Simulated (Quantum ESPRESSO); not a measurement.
# InP (F-43m): what a setting does to the phonons

Aim: how the phonons of InP (F-43m) move with one setting, and at what cost.

Calculated with Quantum ESPRESSO 7.5; DFT LDA, scalar-relativistic, plane waves, PseudoDojo norm-conserving pseudopotentials.

**Measured values to reproduce.**

For InP, zinc blende (bulk InP reference crystal), “Universal growth of ultra-thin III–V semiconductor single crystals” (2020, pmc:7414113) gives, by Raman, 532 nm excitation: Raman mode (TO, bulk) 306 cm⁻¹ [bulk reference spectrum shown in the supplement; assignment to TO implied by order].

The database entry behind the starting cell differs from later determinations by our own check (0.1 to 0.3 % short, probably kX units), so it need not match the best structure at ambient conditions.

## 1. The starting structure

Symmetry: F-43m, No. 216, cubic system. The conventional cell has a = 5.861 Å, b = 5.861 Å, c = 5.861 Å, α = 90.00°, β = 90.00°, γ = 90.00°. Nearest to In lie 4 P at 2.54 Å. Nearest to P lie 4 In at 2.54 Å. Farther neighbours are not listed.

Structure file:

```cif
data_structure
_symmetry_space_group_name_H-M 'F-43m'
_symmetry_Int_Tables_number 216
_cell_length_a 5.8610
_cell_length_b 5.8610
_cell_length_c 5.8610
_cell_angle_alpha 90.000
_cell_angle_beta 90.000
_cell_angle_gamma 90.000
_cell_volume 201.33
loop_
_atom_site_label
_atom_site_type_symbol
_atom_site_symmetry_multiplicity
_atom_site_Wyckoff_symbol
_atom_site_fract_x
_atom_site_fract_y
_atom_site_fract_z
_atom_site_occupancy
In1 In 4 a 0.00000 0.00000 0.00000 1
P1 P 4 d 0.25000 0.25000 0.75000 1
```

## 2. A first look

Before anything dear is run, a loose run with smearing shows whether this is a metal and how far the cell is from rest.

File probe.in:

```
 &control
    calculation='scf',
    prefix='x',
    outdir='./tmp',
    pseudo_dir='./pseudo',
    tprnfor=.true.,
    tstress=.true.,
    verbosity='high',
 /
 &system
    ibrav=0,
    nat=2,
    ntyp=2,
    ecutwfc=70.0,
    occupations='smearing',
    smearing='gaussian',
    degauss=0.01,
 /
 &electrons
    conv_thr=1.0d-07,
    mixing_beta=0.7,
    electron_maxstep=100,
 /
ATOMIC_SPECIES
 In    114.8180  In.upf
 P      30.9738  P.upf
CELL_PARAMETERS angstrom
    -2.930500000    0.000000000    2.930500000
     0.000000000    2.930500000    2.930500000
    -2.930500000    2.930500000    0.000000000
ATOMIC_POSITIONS crystal
 In     0.000000000   0.000000000   0.000000000
 P      0.250000000   0.250000000   0.250000000
K_POINTS automatic
 6 6 6 0 0 0
```

On the command line:

```
$ OMP_NUM_THREADS=1 mpirun -n 4 pw.x -nk 4 -in probe.in > probe.out
```

Output:

```text
[banners, grids, parts of the stress and lines that vanish by symmetry left out]
Program PWSCF v.7.5
     Message from routine setup:
     using ibrav=0 with symmetry is DISCOURAGED, use correct ibrav instead
[...]
kinetic-energy cutoff     =      70.0000  Ry
     charge density cutoff     =     280.0000  Ry
     scf convergence threshold =      1.0E-07
[...]
Exchange-correlation= SLA  PW   NOGX NOGC
                           (   1   4   0   0   0   0   0)
[...]
24 Sym. Ops. (no inversion) found
[...]
(     0          1          0      )
                  (     0          0          1      )
[...]
(  0.0000000  1.0000000  0.0000000 )
                  ( -0.0000000 -0.0000000  1.0000000 )
[...]
(     1          0         -1      )
                  (     0          0         -1      )
[...]
(  0.0000000  1.0000000  0.0000000 )
[...]
(    -1          0          1      )
                  (    -1          0          0      )
[...]
( -0.0000000 -0.0000000  1.0000000 )
                  (  0.0000000 -1.0000000 -0.0000000 )
[...]
number of k points=    16  Gaussian smearing, width (Ry)=  0.0100
[...]
End of self-consistent calculation
[...]
the Fermi energy is     7.1494 ev
!    total energy              =    -146.43743372 Ry
[...]
convergence has been achieved in   6 iterations
[...]
atom    1 type  1   force =    -0.00000000   -0.00000000    0.00000000
     atom    2 type  2   force =     0.00000000    0.00000000   -0.00000000
[...]
Total force =     0.000000     Total SCF correction =     0.000000
[...]
total   stress  (Ry/bohr**3)                   (kbar)     P=      -13.93
[...]
XML data file, charge density, pseudopotentials, collected wavefunctions

   JOB DONE.
```

It took 6.4 s on 4 MPI ranks of Intel Xeon Platinum 8259CL at 2.50GHz (Skylake/Cascade Lake), shared host; 25 s of CPU time.

This step gave:

```
volume per atom   : 25.17 Å³
pressure          : -1.393 GPa
gap on the k-mesh : 0.4830 eV
```

A gap of 0.48 eV opens on this mesh, so the crystal is taken as an insulator; the start stands at -1.4 GPa.

## 3. Relaxing the cell and atoms

The relaxation runs at a cutoff a fifth above that of the response, since stress converges more slowly with the basis than frequencies do. Forces and stress are brought to rest with tight thresholds.

File relax.in:

```
 &control
    calculation='vc-relax',
    prefix='x',
    outdir='./tmp',
    pseudo_dir='./pseudo',
    tprnfor=.true.,
    tstress=.true.,
    forc_conv_thr=2.0d-05,
    etot_conv_thr=1.0d-07,
    nstep=40,
 /
 &system
    ibrav=0,
    nat=2,
    ntyp=2,
    ecutwfc=84,
    occupations='fixed',
    nbnd=11,
 /
 &electrons
    conv_thr=1.0d-11,
    mixing_beta=0.7,
    electron_maxstep=100,
 /
 &ions
 /
 &cell
    press_conv_thr=0.2,
 /
ATOMIC_SPECIES
 In    114.8180  In.upf
 P      30.9738  P.upf
CELL_PARAMETERS angstrom
    -2.930500000    0.000000000    2.930500000
     0.000000000    2.930500000    2.930500000
    -2.930500000    2.930500000    0.000000000
ATOMIC_POSITIONS crystal
 In     0.000000000   0.000000000   0.000000000
 P      0.250000000   0.250000000   0.250000000
K_POINTS automatic
 12 12 12 0 0 0
```

On the command line:

```
$ OMP_NUM_THREADS=1 mpirun -n 4 pw.x -nk 4 -in relax.in > relax.out
```

Output:

```text
[banners, grids, parts of the stress and lines that vanish by symmetry left out]
[banner, memory and clock lines left out]
Program PWSCF v.7.5

[...]
kinetic-energy cutoff     =      84.0000  Ry
     charge density cutoff     =     336.0000  Ry
     scf convergence threshold =      1.0E-11
[...]
energy convergence thresh.=      1.0E-07
     force convergence thresh. =      2.0E-05
     press convergence thresh. =      2.0E-01
     Exchange-correlation= SLA  PW   NOGX NOGC
                           (   1   4   0   0   0   0   0)
[...]
24 Sym. Ops. (no inversion) found
[...]
number of k points=    72
[...]
End of self-consistent calculation
[...]
highest occupied, lowest unoccupied level (ev):     6.8811    7.3680
!    total energy              =    -146.43857887 Ry
[...]
convergence has been achieved in  11 iterations
[...]
atom    1 type  1   force =    -0.00000000   -0.00000000    0.00000000
     atom    2 type  2   force =    -0.00000000   -0.00000000    0.00000000
     Total force =     0.000000     Total SCF correction =     0.000000
[...]
total   stress  (Ry/bohr**3)                   (kbar)     P=      -13.37
[...]
number of bfgs steps    =   0
[...]
CELL_PARAMETERS (angstrom)
[...]
ATOMIC_POSITIONS (crystal)
In               0.0000000000        0.0000000000       -0.0000000000
P                0.2500000000        0.2500000000        0.2500000000
[...]
New effective cutoffs (rho, wfc):  337.52   84.38
[...]
End of self-consistent calculation
[...]
highest occupied, lowest unoccupied level (ev):     6.9690    7.4934
!    total energy              =    -146.43875359 Ry
[...]
convergence has been achieved in   7 iterations
[...]
atom    1 type  1   force =    -0.00000000   -0.00000000   -0.00000000
     atom    2 type  2   force =     0.00000000    0.00000000    0.00000000
     Total force =     0.000000     Total SCF correction =     0.000000
[...]
total   stress  (Ry/bohr**3)                   (kbar)     P=       -8.86
[...]
number of bfgs steps    =   1
[...]
CELL_PARAMETERS (angstrom)
[...]
ATOMIC_POSITIONS (crystal)
In               0.0000000000       -0.0000000000        0.0000000000
P                0.2500000000        0.2500000000        0.2500000000
[...]
New effective cutoffs (rho, wfc):  339.83   84.96
[...]
End of self-consistent calculation
[...]
highest occupied, lowest unoccupied level (ev):     7.1026    7.6832
!    total energy              =    -146.43887925 Ry
[...]
convergence has been achieved in   8 iterations
[...]
atom    1 type  1   force =    -0.00000000    0.00000000   -0.00000000
     atom    2 type  2   force =    -0.00000000    0.00000000    0.00000000
     Total force =     0.000000     Total SCF correction =     0.000000
[...]
total   stress  (Ry/bohr**3)                   (kbar)     P=       -1.80
[...]
number of bfgs steps    =   2
[...]
CELL_PARAMETERS (angstrom)
[...]
ATOMIC_POSITIONS (crystal)
[...]
New effective cutoffs (rho, wfc):  340.42   85.11
[...]
End of self-consistent calculation
[...]
highest occupied, lowest unoccupied level (ev):     7.1368    7.7316
!    total energy              =    -146.43888447 Ry
[...]
convergence has been achieved in   7 iterations
[...]
atom    1 type  1   force =    -0.00000000   -0.00000000   -0.00000000
     atom    2 type  2   force =     0.00000000    0.00000000    0.00000000
     Total force =     0.000000     Total SCF correction =     0.000000
[...]
total   stress  (Ry/bohr**3)                   (kbar)     P=        0.04
[...]
number of bfgs steps    =   3
[...]
small trust_radius: resetting bfgs history
[...]
CELL_PARAMETERS (angstrom)
[...]
ATOMIC_POSITIONS (crystal)
[...]
New effective cutoffs (rho, wfc):  340.42   85.10
[...]
End of self-consistent calculation
[...]
highest occupied, lowest unoccupied level (ev):     7.1365    7.7312
!    total energy              =    -146.43888447 Ry
[...]
convergence has been achieved in   3 iterations
[...]
atom    1 type  1   force =    -0.00000000    0.00000000    0.00000000
     atom    2 type  2   force =    -0.00000000    0.00000000    0.00000000
     Total force =     0.000000     Total SCF correction =     0.000000
[...]
total   stress  (Ry/bohr**3)                   (kbar)     P=        0.03
[...]
bfgs converged in   5 scf cycles and   4 bfgs steps
[...]
End of BFGS Geometry Optimization
     Final enthalpy           =    -146.4388844686 Ry
     File ./tmp/x.bfgs deleted, as requested
[...]
CELL_PARAMETERS (angstrom)
[...]
ATOMIC_POSITIONS (crystal)
In               0.0000000000       -0.0000000000        0.0000000000
P                0.2500000000        0.2500000000        0.2500000000
[...]
Final scf calculation at the relaxed structure.
[...]
kinetic-energy cutoff     =      84.0000  Ry
     charge density cutoff     =     336.0000  Ry
     scf convergence threshold =      1.0E-13
[...]
press convergence thresh. =      2.0E-01
     Exchange-correlation= SLA  PW   NOGX NOGC
                           (   1   4   0   0   0   0   0)
[...]
24 Sym. Ops. (no inversion) found
[...]
number of k points=    72
[...]
c_bands:  1 eigenvalues not converged
     c_bands:  1 eigenvalues not converged
     c_bands:  1 eigenvalues not converged
     c_bands:  1 eigenvalues not converged
     c_bands:  1 eigenvalues not converged
     c_bands:  1 eigenvalues not converged
     c_bands:  1 eigenvalues not converged
     c_bands:  1 eigenvalues not converged
[...]
End of self-consistent calculation
[...]
highest occupied, lowest unoccupied level (ev):     7.1365    7.7312
!    total energy              =    -146.43888326 Ry
[...]
convergence has been achieved in  13 iterations
[...]
atom    1 type  1   force =     0.00000000   -0.00000000   -0.00000000
     atom    2 type  2   force =     0.00000000    0.00000000    0.00000000
     Total force =     0.000000     Total SCF correction =     0.000000
[...]
total   stress  (Ry/bohr**3)                   (kbar)     P=        0.02
[...]
XML data file, charge density, pseudopotentials, collected wavefunctions
```

Elapsed: 2.5 min, on 4 MPI ranks.

Step by step:

| step | energy less that of the first step (eV) | largest force (eV/Å) | pressure (GPa) | volume (Å³) |
| --- | --- | --- | --- | --- |
| 1 | 0.0000 | 0.0000 | -1.34 | 50.33 |
| 2 | -0.0024 | 0.0000 | -0.89 | 49.99 |
| 3 | -0.0041 | 0.0000 | -0.18 | 49.48 |
| 4 | -0.0042 | 0.0000 | 0.00 | 49.35 |
| 5 | -0.0042 | 0.0000 | 0.00 | 49.35 |
| 6 | -0.0041 | 0.0000 | 0.00 | 49.35 |

| conventional cell, symmetrised | before | after | change |
| --- | --- | --- | --- |
| a (Å) | 5.861 | 5.823 | -0.7 % |
| b (Å) | 5.861 | 5.823 | -0.7 % |
| c (Å) | 5.861 | 5.823 | -0.7 % |
| volume (Å³/atom) | 25.17 | 24.68 | -1.9 % |

The relaxed structure:

```
CELL_PARAMETERS angstrom
-2.91135 0.00000 2.91135
0.00000 2.91135 2.91135
-2.91135 2.91135 0.00000
ATOMIC_POSITIONS crystal
In 0.00000 0.00000 0.00000
P 0.25000 0.25000 0.25000
```

The last row of the table of steps is pw.x's closing run on a basis chosen anew for the final cell, so its energy can jump.

Read from the output:

```
volume per atom   : 24.68 Å³
pressure          : 0.002 GPa
gap on the k-mesh : 0.5947 eV
```

The volume changes by -1.9 % from the cell with which this run began.

## 4. Self-consistent run for the response

The response is built on this ground state, so it is converged far tighter than an energy would need. With a gap, occupations are fixed, which also allows the response to an electric field.

File scf.in:

```
 &control
    calculation='scf',
    prefix='x',
    outdir='./tmp',
    pseudo_dir='./pseudo',
    tprnfor=.true.,
    tstress=.true.,
 /
 &system
    ibrav=0,
    nat=2,
    ntyp=2,
    ecutwfc=70.0,
    occupations='fixed',
    nbnd=11,
 /
 &electrons
    conv_thr=1.0d-12,
    mixing_beta=0.7,
    electron_maxstep=100,
 /
ATOMIC_SPECIES
 In    114.8180  In.upf
 P      30.9738  P.upf
CELL_PARAMETERS angstrom
    -2.911347918    0.000000000    2.911347918
     0.000000000    2.911347918    2.911347918
    -2.911347918    2.911347918    0.000000000
ATOMIC_POSITIONS crystal
 In     0.000000000   0.000000000   0.000000000
 P      0.250000000   0.250000000   0.250000000
K_POINTS automatic
 12 12 12 0 0 0
```

On the command line:

```
$ OMP_NUM_THREADS=1 mpirun -n 4 pw.x -nk 4 -in scf.in > scf.out
```

Output:

```text
[banners, grids, parts of the stress and lines that vanish by symmetry left out]
[banner, memory and clock lines left out]
Program PWSCF v.7.5

[...]
kinetic-energy cutoff     =      70.0000  Ry
     charge density cutoff     =     280.0000  Ry
     scf convergence threshold =      1.0E-12
[...]
Exchange-correlation= SLA  PW   NOGX NOGC
                           (   1   4   0   0   0   0   0)
[...]
24 Sym. Ops. (no inversion) found
[...]
number of k points=    72
[...]
c_bands:  1 eigenvalues not converged
[...]
End of self-consistent calculation
[...]
highest occupied, lowest unoccupied level (ev):     7.1365    7.7313
!    total energy              =    -146.43884934 Ry
[...]
convergence has been achieved in  11 iterations
[...]
atom    1 type  1   force =    -0.00000000   -0.00000000   -0.00000000
     atom    2 type  2   force =     0.00000000    0.00000000    0.00000000
     Total force =     0.000000     Total SCF correction =     0.000000
[...]
total   stress  (Ry/bohr**3)                   (kbar)     P=       -0.01
[...]
XML data file, charge density, pseudopotentials, collected wavefunctions
```

Run time: 31 s. Hardware: 4 MPI ranks.

Read from the output:

```yaml
pressure: -0.001 GPa
gap_on_the_k_mesh: 0.5948 eV
```

The cell stands at -0.001 GPa, close enough for phonons.

(Part 1 of 8 ends here.)

[Host names and launcher messages were left out of these logs when they were recorded.]

[Logs are printed without paths, hosts, clocks, repeated set-up lines and the standing remarks that a program may print on its own settings, such as how far it seeks lower states.]

[Hosts, paths, dates, database ids (printed as entryN), source tags and the programs' standing remarks are cut or masked in the printed files.]
